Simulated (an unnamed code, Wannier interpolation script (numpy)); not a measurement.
# SnTe: cost and accuracy of the Hall conductivities, part 2 of 2

Aim: repeat the whole chain for SnTe with tighter settings, and see what each step buys.

unnamed code; LDA, plane waves, spinors with spin–orbit coupling; Wannier interpolation.

So far. Step 8 (The state with spin–orbit coupling, the unnamed code): Against the run before, the free energy moves by -1.0 meV an atom.

The database entry behind the starting cell differs from later determinations by our own check (about 0.3 % short), so it need not match the best structure at ambient conditions.

## (9) The Wannier set

Level of this step: LDA plane-wave DFT on spinors with spin-orbit coupling, PAW potentials; Wannier functions (unnamed code).

The Wannier step is made anew for this run.

Trial orbitals: Sn 5s, Sn 5p, Te 5s and Te 5p (16 spinor functions). The windows are counted from 9.30 eV, midway between the highest filled and the lowest empty state of the run before: outer to 10.2 eV above it, frozen to 0.2 eV.

File input.yaml:

```yaml
crystal:
  lattice:
    - [0.0, 3.15085, 3.15085]
    - [3.15085, 0.0, 3.15085]
    - [3.15085, 3.15085, 0.0]
  atoms:
    - { symbol: Sn, position: [0.0, 0.0, 0.0] }
    - { symbol: Te, position: [0.5, 0.5, 0.5] }
kpoints:
  mp_grid: { grid: [7, 7, 7] }
scf:
  occupations: { method: fermi_dirac, width: 0.05 }
  n_extra_bands: 8
  max_iter: 120
hamiltonian:
  xc: lda
magnetization:
  noncollinear: true
  spin_orbit: true
checkpoint:
  read: ck
output:
  wannier:
    kmesh: [5, 5, 5]
    projections:
      - { species: Sn, l: s, shell: 5 }
      - { species: Sn, l: p, shell: 5 }
      - { species: Te, l: s, shell: 5 }
      - { species: Te, l: p, shell: 5 }
    seedname: w
    disentanglement: { window: [-3.64, 19.55], frozen_window: [-3.64, 9.52] }
```

Started as:

```console
$ dft run input.yaml --threads 4 --pin off --max-ram 9216MiB --backend cpu --events-out ev --progress --plain --runs-dir out
```

Numbers of over 12 decimals in the logs are rounded to 6 here.

What it wrote:

```text
[...]
Crystal: 2 atoms, lattice volume = 62.562 Å³
Basis set: ecut = 420 eV, 1243 PW (Γ)
Bands: 38, of which v1, the nominal top of the filled ones, is band 30 counted from 1 (29 counted from 0)
Symmetry: 48 space group operations + 48 with time reversal
[...]
k-points: 20 of 343
Projection manifold: j_resolved (fully-relativistic pseudo-atomic orbitals)
[...]
k-point 0: bands = [... 26 lower, 7.4989, 7.4989, 7.4989, 7.4989, 12.0330, 12.0330, 12.9083, 12.9083, ... 4 higher]
  k-point 1: bands = [... 26 lower, 7.5268, 7.5268, 7.9157, 7.9157, 11.3402, 11.3402, 12.0520, 12.0520, ... 4 higher]
  k-point 2: bands = [... 26 lower, 7.6367, 7.6367, 8.5595, 8.5595, 10.2320, 10.2320, 10.8000, 10.8000, ... 4 higher]
  k-point 19: bands = [... 26 lower, 5.1135, 5.1135, 8.1063, 8.1063, 10.4703, 10.4703, 13.4417, 13.4417, ... 4 higher]
[key lines of the parts left out:]
SCF converged after 3 iterations
Magnetization: |M| = 0.0000 μB,  M = (+0.0000, +0.0000, +0.0000) μB
Free energy (F): -12711.925316 eV
Fermi energy:    9.273010 eV
```

Run time: 8.8 s. Hardware: 4 threads of AMD EPYC 9R14 (Zen 4), shared host; peak memory 0.88 GiB.

The run warns that some states missed the solver's threshold; the test on the path below shows whether that reached the model.

The run wrote the overlaps, projections and energies for the next step.

## (10) Interpolation on dense meshes

The script again builds its own model from the overlaps and sums it.

File berry.in:

```
seed = w
model = projections
fermi_energy = 9.29821
temperature = 300
threads = 4
meshes = 25 25 25  60 60 60  85 85 85
reduce_mesh = true
outer_window = -3.64 17.20
frozen_window = -3.64 10.00
subspace_iterations = 15
spread_steps = 150
start = atomic
broadening = 0.1
bands_file = bands.tsv
path = 0 0 0  0.5 0 0.5  0.625 0.25 0.625  0.375 0.375 0.75  0 0 0  0.5 0.5 0.5
check_window = 0.83
```

Started as:

```console
$ python berry.py berry.in
```

What it wrote:

```text
Wannier interpolation of Berry-phase quantities

 bands 50, functions 16, k-points 125 (5 5 5), neighbours 8
 states in the outer window: 18 to 28; frozen: 10 to 12
 subspace: Omega_I = 27.1211 A^2 after 12 iterations; least singular value of the projections 5.08e-01; spread descent 16 steps; share on the trial orbitals 0.9988
 total spread 38.5107 A^2
   n      centre (A)                     spread (A^2)
   1    0.0000    0.0000    0.0000     1.6469
   2    0.0000    0.0000    0.0000     1.6469
   3    0.0000    0.0000    0.0000     3.0652
   4    0.0000    0.0000    0.0000     3.0652
   5    0.0000    0.0000    0.0000     3.0653
   6    0.0000    0.0000    0.0000     3.0653
[...]
sums are averaged over 96 operations of the point group (48 with time reversal)

 bands on the path within 0.83 eV of the Fermi level: miss against the run's own, r.m.s. 22.6 meV, largest 53 meV (142 levels)
 model ready after 2 s

 anomalous Hall conductivity at the Fermi level (S/cm)
   mesh            T = 0: yz          zx          xy    |  T: yz          zx          xy       seconds   points summed
   25   25   25          0.0         0.0         0.0  |         0.0         0.0         0.0       1.4     15625
   60   60   60          0.0         0.0         0.0  |         0.0         0.0         0.0       0.9      9000
   85   85   85          0.0         0.0         0.0  |         0.0         0.0         0.0       1.9     20625
 mesh 25 25 25: spin Hall z:xy x:yz y:zx     187.9     187.9     187.9; orbital     302.7     302.7     302.7; Nernst   0.000   0.000   0.000
 mesh 60 60 60: spin Hall z:xy x:yz y:zx     183.3     183.3     183.3; orbital     304.2     304.2     304.2; Nernst   0.000   0.000   0.000
 mesh 85 85 85: spin Hall z:xy x:yz y:zx     183.3     183.3     183.3; orbital     304.2     304.2     304.2; Nernst   0.000   0.000   0.000
 largest part removed by the averaging on the shifted mesh 25 25 25 (noise of model and mesh): ahc 0, shc 11, ohc 11

 at the Fermi level, T = 300 K: states below 10.000, density of states 0.005 /eV a cell
[...]
plasma energies xx yy zz (eV):    0.128    0.128    0.128
[...]
spin Hall conductivity ((hbar/e) S/cm); rows current, columns field
   x         0.0        0.0        0.0
             0.0        0.0      183.3
             0.0     -183.3        0.0
   y         0.0        0.0     -183.3
             0.0        0.0        0.0
           183.3        0.0        0.0
   z         0.0      183.3        0.0
          -183.3        0.0        0.0
             0.0        0.0        0.0
 orbital (atom-centred) Hall conductivity ((hbar/e) S/cm); rows current, columns field
   x         0.0        0.0        0.0
             0.0        0.0      304.2
             0.0     -304.2        0.0
   y         0.0        0.0     -304.2
             0.0        0.0        0.0
           304.2        0.0        0.0
   z         0.0      304.2        0.0
          -304.2        0.0        0.0
             0.0        0.0        0.0
[...]
done after 6 s
```

It took 6.1 s on 4 threads; peak memory 0.24 GiB.

The model follows the run's bands within 0.83 eV of the Fermi energy to 23 meV r.m.s. and 53 meV at worst, inside the 50 and 400 meV that were set as limits.

On the meshes from coarse to fine the spin Hall component z:xy at 300 K reads 188, 183 and 183 (hbar/e) S/cm. The last step changes it by under 1 %, so at the Fermi energy the sum has settled for this model.

## (11) The runs together

| run | spin Hall conductivity ((hbar/e) S/cm) | miss along the path near the Fermi energy, r.m.s. (eV) | core-minutes |
| --- | --- | --- | --- |
| 420 eV, SCF 6×6×6, Wannier 4×4×4 | 198 | 0.0169 | 1.1 |
| 420 eV, SCF 7×7×7, Wannier 5×5×5 | 183 | 0.0226 | 1.3 |

The runs together, line z:xy. The spin Hall conductivity, z:xy by shift of the Fermi energy, zero at the neutral filling; values in (hbar/e) S/cm:

| shift of the Fermi energy (eV) | 420 eV, SCF 6×6×6, Wannier 4×4×4 | 420 eV, SCF 7×7×7, Wannier 5×5×5 |
| --- | --- | --- |
| -1.50 | 161 | 148 |
| -1.40 | 157 | 146 |
| -1.30 | 152 | 142 |
| -1.20 | 147 | 138 |
| -1.10 | 143 | 134 |
| -1.00 | 141 | 132 |
| -0.90 | 147 | 136 |
| -0.80 | 151 | 145 |
| -0.65 | 157 | 153 |
| -0.55 | 165 | 160 |
| -0.45 | 168 | 163 |
| -0.35 | 158 | 150 |
| -0.25 | 145 | 126 |
| -0.15 | 183 | 157 |
| -0.05 | 199 | 182 |
| 0.00 | 198 | 183 |
| 0.05 | 192 | 180 |
| 0.15 | 192 | 168 |
| 0.25 | 272 | 235 |
| 0.35 | 387 | 346 |
| 0.45 | 544 | 506 |
| 0.55 | 694 | 684 |
| 0.65 | 746 | 769 |
| 0.80 | 664 | 700 |
| 0.90 | 556 | 583 |
| 1.00 | 447 | 470 |
| 1.10 | 349 | 372 |
| 1.20 | 264 | 280 |
| 1.30 | 182 | 212 |
| 1.40 | 131 | 152 |
| 1.50 | 84.6 | 97.7 |

## (12) Summary of results

```yaml
spin_hall_conductivity_z_xy_420_ev_scf_6x6x6_wannier_4x4x4: 198 (hbar/e) S/cm
spin_hall_conductivity_z_xy_420_ev_scf_7x7x7_wannier_5x5x5: 183 (hbar/e) S/cm
```

Runs whose values don't stand are left out. From the first to the last of the runs compared the spin Hall conductivity goes from 198 to 183 (hbar/e) S/cm, at 1.2 times the cost; the last two runs agree within 9 %. Only the intrinsic part is computed; wherever there are carriers, scattering adds side-jump and skew parts of either sign.

[Logs and program files are shortened in this print: banners, set-up blocks, solver, clock and traceback lines can be left out without a mark of their own.]

[Logs are printed without paths, hosts, clocks, repeated set-up lines and the standing remarks that a program may print on its own settings, such as how far it seeks lower states.]

[Hosts, paths, dates, database ids (printed as entryN), source tags and the programs' standing remarks are cut or masked in the printed files.]

[Where a cell is said to come from a database of computed structures, the database is the Materials Project.]

[Lattice constants of own cells that a recipe calls measured were typed without a cited source.]
